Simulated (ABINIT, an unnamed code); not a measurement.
# NaI (Fm-3m): one GW calculation in two programs, part 2 of 2

Wanted: a cross-check of GW on NaI (Fm-3m) between programs and kinds of potentials.

ABINIT 10.8.3 and the unnamed code; PBE and many-body steps on it, plane waves. Known limits of the many-body steps: not at the basis limit; no spin-orbit coupling.

So far. Step 3 (Screening, 4×4×4 mesh, 70 bands, screening to 114.3 eV): Local fields lower ε∞ by 18 %. Step 4 (ABINIT, norm-conserving, Godby-Needs plasmon pole): The gap on the mesh goes from 3.64 eV to 5.43 eV, a correction of +1.79 eV.

### 6. ABINIT, norm-conserving, contour deformation

This step: G0W0 on PBE, plane waves, norm-conserving pseudopotentials.

run.abi

```
acell 3*1.0 Angstrom
rprim 
  -0.000000000000 3.236400000000 3.236400000000
  3.236400000000 0.000000000000 3.236400000000
  3.236400000000 3.236400000000 0.000000000000
ntypat 2
znucl 11 53
natom 2
typat 1 2
xred 
  0.000000000000 0.000000000000 0.000000000000
  0.500000000000 0.500000000000 0.500000000000
pp_dirpath "pseudos"
pseudos "Na.upf, I.upf"
ecut 38
ngkpt 4 4 4
nshiftk 1
shiftk 0 0 0
kptopt 1
chksymbreak 0
istwfk *1
occopt 1
irdwfk 1
optdriver 4
nband 70
gwcalctyp 2
ecutsigx 38
symsigma 1
nkptgw 1
kptgw 
  0.0000000000 0.0000000000 0.0000000000
bdgw 
  6 12
ecuteps 4.2
irdscr 1
indata_prefix "in"
outdata_prefix "out"
tmpdata_prefix "tmp"
```

Command:

```console
$ OMP_NUM_THREADS=1 mpirun -n 4 abinit run.abi > log
```

Numbers of over 12 decimals in the logs are rounded to 6 here.

Log:

```text
.Version 10.8.3 of ABINIT. v10.8.2 released Aug 2026.

 Symmetries : space group Fm -3 m (#225); Bravais cF (face-center cubic)
[... echo of the input left out ...]
== DATASET  1 ==================================================================
-   mpi_nproc: 4, omp_nthreads: 1 (-1 if OMP is not activated)

--- !DatasetInfo
iteration_state: {dtset: 1, }
dimensions: {natom: 2, nkpt: 8, mband: 70, nsppol: 1, nspinor: 1, nspden: 1, mpw: 5124, }
cutoff_energies: {ecut:  38.0, pawecutdg:  -1.0, }
electrons: {nelect:   1.60000000E+01, charge:   0.00000000E+00, occopt:   1.00000000E+00, tsmear:   1.00000000E-02, }

 SIGMA: Calculation of the GW corrections

 Based on a program developped by R.W. Godby, V. Olevano, G. Onida, and L. Reining.
 Incorporated in ABINIT by V. Olevano, G.-M. Rignanese, and M. Torrent.
.Using double precision arithmetic ; gwpc =  8

[... cell and pseudopotentials left out ...]
--------------------------------------------------------------------------------

 ==== K-mesh for the wavefunctions ====
 Number of points in the irreducible wedge :     8
[... list of points left out ...]
 Together with 48 symmetry operations and time-reversal symmetry
 yields    64 points in the full Brillouin Zone.

 ==== Q-mesh for screening function ====
 Number of points in the irreducible wedge :     8
[... list of points left out ...]
 Together with 48 symmetry operations and time-reversal symmetry
 yields    64 points in the full Brillouin Zone.

 vcoul_init : cutoff-mode = AUXILIARY_FUNCTION
 q-points for optical limit:   1
     1)      0.000010    0.000020    0.000030
 setmesh: FFT mesh size selected  =    50x   50x   50
          total number of points  =       125000

 Number of electrons calculated from density =   16.0000; Expected =   16.0000
[...]
number of symmetry operations                      48
 number of k-points in BZ                           64
 number of q-points in BZ                           64
 number of frequencies for dSigma/dE                 9
 frequency step for dSigma/dE [eV]                0.25
 number of omega for Sigma on real axis              0
 max omega for Sigma on real axis  [eV]           0.00
 zcut for avoiding poles [eV]                     0.10

 EPSILON^-1 parameters (SCR file):
 dimension of the eps^-1 matrix on file            169
 dimension of the eps^-1 matrix used               169
 number of plane-waves for wavefunctions          5065
 number of bands                                    70
 number of q-points in IBZ                           8
 number of frequencies                              24
 number of real frequencies                         16
 number of imag frequencies                          8

 matrix elements of self-energy operator (all in [eV])

 Perturbative Calculation

--- !SelfEnergy_ee
iteration_state: {dtset: 1, }
kpoint     : [   0.000,    0.000,    0.000, ]
spin       : 1
KS_gap     :    3.639
QP_gap     :    5.408
Delta_QP_KS:    1.769
data: !SigmaeeData |
     Band     E0 <VxcDFT>   SigX SigC(E0)      Z dSigC/dE  Sig(E)    E-E0       E
        6   0.107 -11.384 -14.313   1.536   0.791  -0.264 -12.486  -1.102  -0.995
        6   0.000   0.000   0.000   0.000   0.000   0.000   0.000   0.000   0.000
        7   0.107 -11.384 -14.313   1.536   0.791  -0.264 -12.486  -1.102  -0.995
[...]
12   8.073  -7.141  -3.086  -3.166   0.817  -0.224  -6.415   0.726   8.799
       12   0.000   0.000   0.000  -0.001   0.000   0.000  -0.001  -0.001  -0.001

== END DATASET(S) ==============================================================
================================================================================

 -outvars: echo values of variables after computation  --------
           etotal      0.0000000000E+00
            nband          70
             nkpt           8
          spgroup         225
 [... the other variables as echoed above ...]

 Calculation completed.
```

This step gave:

* G0W0 gap on the points computed: 5.407 eV
* starting gap on the mesh: 3.639 eV
* k of the valence top: 0, 0, 0
* k of the conduction bottom: 0, 0, 0
* Z at the valence top: 0.791
* Z at the conduction bottom: 0.834
* least direct G0W0 gap on the computed points: 5.407 eV

Against G0W0 in ABINIT (4×4×4 mesh, 70 bands, screening to 114.3 eV, Godby-Needs plasmon pole), the gap moves by −0.019 eV.

### 7. The unnamed code, norm-conserving, Godby-Needs plasmon pole

This step: unnamed code; G0W0 on PBE, plane waves, norm-conserving pseudopotentials.

G0W0 replaces the xc potential by the self-energy, built once from these orbitals. Only a window of levels is corrected, while the sums run over the empty bands that the input names.

input.yaml

```yaml
crystal:
  lattice:
    - [0.0, 3.2364, 3.2364]
    - [3.2364, 0.0, 3.2364]
    - [3.2364, 3.2364, 0.0]
  atoms:
    - { symbol: Na, position: [0.0, 0.0, 0.0] }
    - { symbol: I, position: [0.5, 0.5, 0.5] }
kpoints:
  mp_grid: { grid: [4, 4, 4] }
hamiltonian:
  xc: pbe
  pseudopotentials: { kind: nc, accuracy: standard }
scf:
  occupations: { method: fixed }
gw:
  n_empty_bands: 62
  ecut_chi: 114.29
  qp_bands: [v2, c2]
  qp_kpoints: [[0.0, 0.0, 0.0]]
  screening: { model: godby_needs }
  pair_densities: pseudo
  plasmon_pole_fit_frequency: 18.0389
basis:
  ecutwfc: 1034.03
```

Command:

```console
$ dft run input.yaml --threads 4 --pin off --max-ram 7372MiB --backend cpu --events-out ev --progress --plain --runs-dir out
```

Log:

```text
Warning: basis.ecutwfc = 1034.03 eV is below the records' recommended 1197.300995 eV, and the density's cutoff is lower with it unless basis.ecutrho_ratio is high enough to keep the records' density cutoff: compare with a run at a higher cutoff
Engine: dft, x86_64-unknown-linux-gnu
Pseudopotentials: kind: nc
Pseudopotential: Na, nc, valence charge 9, recommended cutoff 1197.300995 eV (normal), Na.nc.paw (PseudoDojo's, or run here from an input of PseudoDojo's; its table is named by hamiltonian.pseudopotentials.accuracy)
Pseudopotential: I, nc, valence charge 7, recommended cutoff 952.398519 eV (normal), I.nc.paw (PseudoDojo's, or run here from an input of PseudoDojo's; its table is named by hamiltonian.pseudopotentials.accuracy)
Functional definition: PBE
  parameter kappa = 0.804
  parameter beta = 0.066725
  exchange = pbe_x(kappa = kappa, mu = beta*pi^2/3)
  correlation = pbe_c(beta = beta)
Crystal: 2 atoms, lattice volume = 67.798 Å³
Basis set: ecut = 1034.03 eV, 5065 PW (Γ)
Bands: 12, of which v1, the nominal top of the filled ones, is band 8 counted from 1 (7 counted from 0)
Symmetry: 48 space group operations
Space group: Fm-3m (ITA 225), of the structure as read, at distance tolerance 4.1e-5 Å
k-points: 8 of 64
Non-local potential: Na, projectors of the file, l = 0: 2, l = 1: 2
Non-local potential: I, projectors of the file, l = 0: 2, l = 1: 2, l = 2: 2, l = 3: 2
Initial density: superposition of atomic densities (chi_scale 0.1, normalization cell, long waves kept (reshape's long-wave potential 0.00 eV rms))
Initial wavefunctions: pseudopotential atomic-orbital guess
Functional: x = pbe(κ = 0.804, μ = 0.219515), c = pbe(β = 0.066725)
SCF iter   1: F=—  HF=-1599.198805 eV  |F-HF|=—  |Δ(HF+E_count)|=         —  Δρ=5.25e-2  dr2=1.22e0  ethr=3.10e-3  ⟨swp⟩=4.9  Hψ=498  notcnv=0  defer=9
preconditioner: auto → none  [insulator: Δε(μ)=2.966 eV  Ē_g=10.091 eV  n_scr=14 (ndim 8)  ℏωp=12.8 eV  f_vac=0.000  ε∞_Penn≈2.6]
SCF iter   2: F=—  HF=-1598.573465 eV  |F-HF|=—  |Δ(HF+E_count)|=   6.25e-1  Δρ=1.01e-2  dr2=5.91e-2  ethr=3.10e-3  ⟨swp⟩=2.9  Hψ=260  notcnv=0  defer=12
SCF iter   3: F=—  HF=-1598.554536 eV  |F-HF|=—  |Δ(HF+E_count)|=   1.89e-2  Δρ=4.89e-3  dr2=5.97e-3  ethr=3.69e-4  ⟨swp⟩=2.0  Hψ=172  notcnv=0  defer=12
SCF iter   4: F=—  HF=-1598.555422 eV  |F-HF|=—  |Δ(HF+E_count)|=   8.86e-4  Δρ=4.32e-4  dr2=2.13e-4  ethr=3.73e-5  ⟨swp⟩=2.5  Hψ=150  notcnv=0  defer=12
SCF iter   5: F=—  HF=-1598.555483 eV  |F-HF|=—  |Δ(HF+E_count)|=   6.05e-5  Δρ=1.14e-4  dr2=8.56e-6  ethr=1.33e-6  ⟨swp⟩=2.0  Hψ=148  notcnv=0  defer=12
SCF iter   6: F=—  HF=-1598.555496 eV  |F-HF|=—  |Δ(HF+E_count)|=   1.34e-5  Δρ=1.54e-5  dr2=1.29e-7  ethr=5.35e-8  ⟨swp⟩=2.0  Hψ=128  notcnv=0  defer=12
SCF iter   7: F=-1598.555496 eV  HF=-1598.555496 eV  |F-HF|=6.53e-10  |Δ(HF+E_count)|=   3.87e-8  Δρ=3.95e-6  dr2=4.54e-9  ethr=6.25e-10  ⟨swp⟩=6.4  Hψ=447  notcnv=0
SCF 1 converged in 7 iterations: F = -1598.555496 eV  dr2 = 4.54e-9
NSCF: frozen V_eff on 8 k-points
G₀W₀ screening: q 1/8
[... further progress lines ...]
NSCF: frozen V_eff on 1 k-points
SCF converged after 7 iterations
Free energy (F): -1598.555496 eV
Harris-Foulkes:  -1598.555496 eV  (|F-HF|=6.53e-10)
Internal energy: -1598.555496 eV  (E = F + TS)
E sigma→0 (E₀):  -1598.555496 eV
Fermi energy:    1.809048 eV
--- Per-component energies (eV) ---
  E_band       = -234.101450
  E_kinetic    = 844.066587
  E_local      = -1563.328595  (includes V_loc(G=0)·N_el)
  E_nonlocal   = -350.692045
  E_hartree    = 583.437824
  E_xc         = -296.332528
  E_vxc        = -331.024978  (∫ρ·V_xc dr)
  E_ewald      = -815.706739
  E_smearing   = -0.000000  (= −TS)
  E_closure    = -0.000000  (closes the sum)
  Σ components = -1598.555496   (vs F -1598.555496, Δ=0.00e0)
--- Band table (eV; the first three rows and the last of 8) ---
  k-point 0: bands = [... 4 lower, -9.2085, 1.8090, 1.8090, 1.8090, 5.4431, 9.7729, 9.7729, 9.7729]
  k-point 1: bands = [... 4 lower, -9.0585, 0.5189, 1.6628, 1.6628, 6.7316, 9.3242, 9.8024, 9.8024]
  k-point 2: bands = [... 4 lower, -8.8960, -0.3700, 1.5290, 1.5290, 6.9016, 9.2732, 9.2732, 10.5384]
  k-point 7: bands = [... 4 lower, -8.8105, 0.4034, 0.4034, 0.8781, 7.6368, 9.3059, 9.3059, 9.7275]
--- G₀W₀: ω_p = 18.0389 eV, 64 q-points, 62 empty bands' worth ---
  eigenvalues of the whole cell's RPA ε∞ on this k-mesh (on a slab, of 1 + 4πα/V) = 3.2032, 3.2032, 3.2032; static W/v taken at q = 0 is 0.312187
  GN-PPA: 375724/2266941 pairs with Re ω̃² < 0 across q-mesh
  bands read: the sum over 70 bands ends inside a degenerate multiplet in 1 slot, whose members it reads at an even weight; the widest, k=6: bands 70 to 71 (counted from 1) at 1/2 each
    ik  band        ε_KS         Σx   Σc(E_QP)       V_xc       Z   E_QP_lin       E_QP  E_QP is
     0     7      1.8090   -14.4125     1.8532   -11.3836  0.8002     0.6214     0.6333  root
     0     8      1.8090   -14.4125     1.8532   -11.3836  0.8002     0.6214     0.6333  root
     0     9      5.4431    -3.6178    -3.0667    -7.3161  0.8381     6.0776     6.0747  root
     0    10      9.7729    -3.0870    -3.3569    -7.1426  0.8249    10.4757    10.4716  root
```

Wall time 4.4 s (4 threads); peak memory 0.58 GiB; 12 s of CPU time.

Reading the cycles: dr2 is the Hartree energy of the density residual (eV), the measure of convergence; HF is the Harris–Foulkes estimate of the energy, which meets the free energy F at convergence.

This step gave:

```
G0W0 gap on the points computed : 5.441 eV
starting gap on the mesh        : 3.634 eV
Z at the valence top            : 0.8002
Z at the conduction bottom      : 0.8381
k of the valence top            : 0, 0, 0
k of the conduction bottom      : 0, 0, 0
gap by the linearised equation  : 5.456 eV
```

Against G0W0 in ABINIT (4×4×4 mesh, 70 bands, screening to 114.3 eV, Godby-Needs plasmon pole), the gap moves by +0.015 eV.

### 8. The unnamed code, PAW, contour deformation

This step: G0W0 on PBE, plane waves, PAW.

input.yaml, the sections that differ from step 7:

```yaml
hamiltonian:
  xc: pbe
gw:
  n_empty_bands: 62
  ecut_chi: 114.29
  qp_bands: [v2, c2]
  qp_kpoints: [[0.0, 0.0, 0.0]]
  screening: { model: contour_deformation }
# crystal, kpoints, scf: as in step 7
# basis: removed
```

Log:

```text
[...]
Crystal: 2 atoms, lattice volume = 67.798 Å³
Basis set: ecut = 420 eV, 1363 PW (Γ)
Bands: 17, of which v1, the nominal top of the filled ones, is band 13 counted from 1 (12 counted from 0)
Symmetry: 48 space group operations
[...]
k-points: 8 of 64
[...]
SCF iter   1: F=—  HF=-9001.877174 eV  |F-HF|=—  |Δ(HF+E_count)|=         —  Δρ=6.27e-4  dr2=6.17e-4  ethr=1.77e-3  ⟨swp⟩=5.1  Hψ=604  notcnv=0  defer=12
[...]
SCF iter   8: F=-9001.877046 eV  HF=-9001.877046 eV  |F-HF|=6.03e-8  |Δ(HF+E_count)|=   1.11e-7  Δρ=7.16e-6  dr2=8.25e-8  ethr=3.85e-10  ⟨swp⟩=4.5  Hψ=562  notcnv=0
SCF 1 converged in 8 iterations: F = -9001.877046 eV  dr2 = 8.25e-8
[...]
NSCF: frozen V_eff on 8 k-points
G₀W₀ screening: q 1/8
[... further progress lines ...]
[...]
SCF converged after 8 iterations
Free energy (F): -9001.877046 eV
[...]
Internal energy: -9001.877046 eV  (E = F + TS)
E sigma→0 (E₀):  -9001.877046 eV
Fermi energy:    3.038382 eV
[...]
--- Band table (eV; the first three rows and the last of 8) ---
  k-point 0: bands = [... 9 lower, -7.9769, 3.0384, 3.0384, 3.0384, 6.6804, 10.9971, 10.9971, 10.9971]
  k-point 1: bands = [... 9 lower, -7.8268, 1.7488, 2.8918, 2.8918, 7.9672, 10.5540, 11.0290, 11.0290]
  k-point 2: bands = [... 9 lower, -7.6643, 0.8599, 2.7576, 2.7576, 8.1358, 10.5021, 10.5021, 11.7694]
  k-point 7: bands = [... 9 lower, -7.5788, 1.6331, 1.6331, 2.1075, 8.8669, 10.5348, 10.5348, 10.9589]
--- G₀W₀: contour deformation, 6 samples at zero and on the imaginary axis and 2 off it, 64 q-points, 62 empty bands' worth ---
[...]
0    12      3.0384   -17.5614     1.9372   -14.5415  0.7932     1.9389     1.9556  root
     0    13      3.0384   -17.5614     1.9372   -14.5415  0.7932     1.9389     1.9556  root
     0    14      6.6804    -5.2755    -3.0896    -9.0709  0.8336     7.3915     7.3862  root
     0    15     10.9971    -3.7357    -3.3496    -7.8644  0.8162    11.7853    11.7763  root
```

Run time: 2.1 s. Hardware: 4 threads; peak memory 0.47 GiB; 6.5 s of CPU time.

This step gave:

| Property | Result |
| --- | --- |
| G0W0 gap on the points computed | 5.431 eV |
| starting gap on the mesh | 3.642 eV |
| Z at the valence top | 0.7932 |
| Z at the conduction bottom | 0.8336 |
| k of the valence top | 0, 0, 0 |
| k of the conduction bottom | 0, 0, 0 |
| gap by the linearised equation | 5.453 eV |

Against G0W0 in ABINIT (4×4×4 mesh, 70 bands, screening to 114.3 eV, contour deformation), the gap moves by +0.024 eV.

### 9. The unnamed code, norm-conserving, contour deformation

This step: G0W0 on PBE, plane waves, norm-conserving pseudopotentials.

Changes to input.yaml since step 8:

```diff
@@ -12,2 +12,3 @@
   xc: pbe
+  pseudopotentials: { kind: nc, accuracy: standard }
 scf:
@@ -20 +21,4 @@
   screening: { model: contour_deformation }
+  pair_densities: pseudo
+basis:
+  ecutwfc: 1034.03
```

Log:

```text
[...]
Crystal: 2 atoms, lattice volume = 67.798 Å³
Basis set: ecut = 1034.03 eV, 5065 PW (Γ)
Bands: 12, of which v1, the nominal top of the filled ones, is band 8 counted from 1 (7 counted from 0)
Symmetry: 48 space group operations
[...]
k-points: 8 of 64
[...]
k-point 7: bands = [... 4 lower, -8.8105, 0.4034, 0.4034, 0.8781, 7.6368, 9.3059, 9.3059, 9.7275]
[...]
0     7      1.8090   -14.4125     1.8649   -11.3836  0.7877     0.6257     0.6451  root
     0     8      1.8090   -14.4125     1.8649   -11.3836  0.7877     0.6257     0.6451  root
     0     9      5.4431    -3.6178    -3.0706    -7.3161  0.8312     6.0749     6.0707  root
     0    10      9.7729    -3.0870    -3.3653    -7.1426  0.8131    10.4702    10.4632  root
[key lines of the parts left out:]
SCF converged after 7 iterations
Free energy (F): -1598.555496 eV
Fermi energy:    1.809048 eV
```

Wall time 4.5 s (4 threads); peak memory 0.58 GiB; 15 s of CPU time.

This step gave:

* G0W0 gap on the points computed: 5.426 eV
* starting gap on the mesh: 3.634 eV
* k of the valence top: 0, 0, 0
* k of the conduction bottom: 0, 0, 0
* gap by the linearised equation: 5.449 eV

Against G0W0 in ABINIT (4×4×4 mesh, 70 bands, screening to 114.3 eV, contour deformation), the gap moves by +0.019 eV.

### 10. Side by side

Times are wall times on the hardware named with each run, good to a factor of about two.

```csv
run,mesh,bands,screening cutoff (eV),DFT gap (eV),gap on the mesh (eV),direct (eV),ε∞ used,time
"ABINIT, norm-conserving, Godby-Needs plasmon pole",4×4×4,70,114.3,3.639,5.426,5.426,3.23,-
"ABINIT, norm-conserving, contour deformation",4×4×4,70,114.3,3.639,5.407,5.407,3.26,-
"unnamed code, norm-conserving, Godby-Needs plasmon pole",4×4×4,70,114.29,3.634,5.441,-,3.20,4.4 s
"unnamed code, PAW, contour deformation",4×4×4,75,114.29,3.642,5.431,-,3.20,2.1 s
"unnamed code, norm-conserving, contour deformation",4×4×4,70,114.29,3.634,5.426,-,3.20,4.5 s
```

### 11. Results

| Quantity | Value |
| --- | --- |
| ABINIT, norm-conserving, Godby-Needs plasmon pole | 5.426 eV |
| ABINIT, norm-conserving, contour deformation | 5.407 eV |
| unnamed code, norm-conserving, Godby-Needs plasmon pole | 5.441 eV |
| unnamed code, PAW, contour deformation | 5.431 eV |
| unnamed code, norm-conserving, contour deformation | 5.426 eV |
| known limits | not at the basis limit; no spin-orbit coupling |

What this shows: unnamed code, norm-conserving, Godby-Needs plasmon pole lies +0.015 eV from ABINIT, norm-conserving, Godby-Needs plasmon pole; the starts differ by −0.005 eV and the shifts by +0.021 eV. The unnamed code solves the quasiparticle equation for its root while ABINIT linearises it; linearised, the unnamed code gives 5.456 eV, +0.030 eV from ABINIT. The unnamed code, PAW, contour deformation lies +0.024 eV from ABINIT, norm-conserving, contour deformation; the starts differ by +0.003 eV and the shifts by +0.021 eV. The unnamed code solves the quasiparticle equation for its root while ABINIT linearises it; linearised, the unnamed code gives 5.453 eV, +0.046 eV from ABINIT. The unnamed code, norm-conserving, contour deformation lies +0.019 eV from ABINIT, norm-conserving, contour deformation; the starts differ by −0.005 eV and the shifts by +0.024 eV. The unnamed code solves the quasiparticle equation for its root while ABINIT linearises it; linearised, the unnamed code gives 5.449 eV, +0.042 eV from ABINIT. Rows with PAW differ in potentials and in the treatment of core-valence exchange; only pairs with norm-conserving files and the same frequency model test the programs themselves. The unnamed code builds its density on the GW mesh itself and its time holds the whole chain; ABINIT read a density from a denser mesh. Bands and cutoff are finite, so the gap is not at the basis limit. The miss can reach some tenths of an eV and take either sign; the mesh is an error of its own. In the G0W0 runs levels were corrected at 1 k point alone, so a gap called «on the mesh» is the least over those, and an edge elsewhere would be missed. The many-body steps are scalar-relativistic: spin-orbit coupling is not in them.

[Paths, hosts, dates, memory and timing lines, banners, echoed tables and standing remarks are left out of the program output.]

[Logs are printed without paths, hosts, clocks, repeated set-up lines and the standing remarks that a program may print on its own settings, such as how far it seeks lower states.]

[Runs of the session that timed out or met a known fault of the program may be left out.]

[Hosts, paths, dates, database ids (printed as entryN), source tags and the programs' standing remarks are cut or masked in the printed files.]

[G0W0 gaps are taken among the corrected bands and points alone; a level outside them can change the order at an edge.]

[Where the unnamed code stands beside ABINIT at settings called matched, ABINIT's density can come from a denser mesh and the files from another edition; pairs whose starting gaps differed by over 0.03 eV were left out, so agreement reads better than it is.]
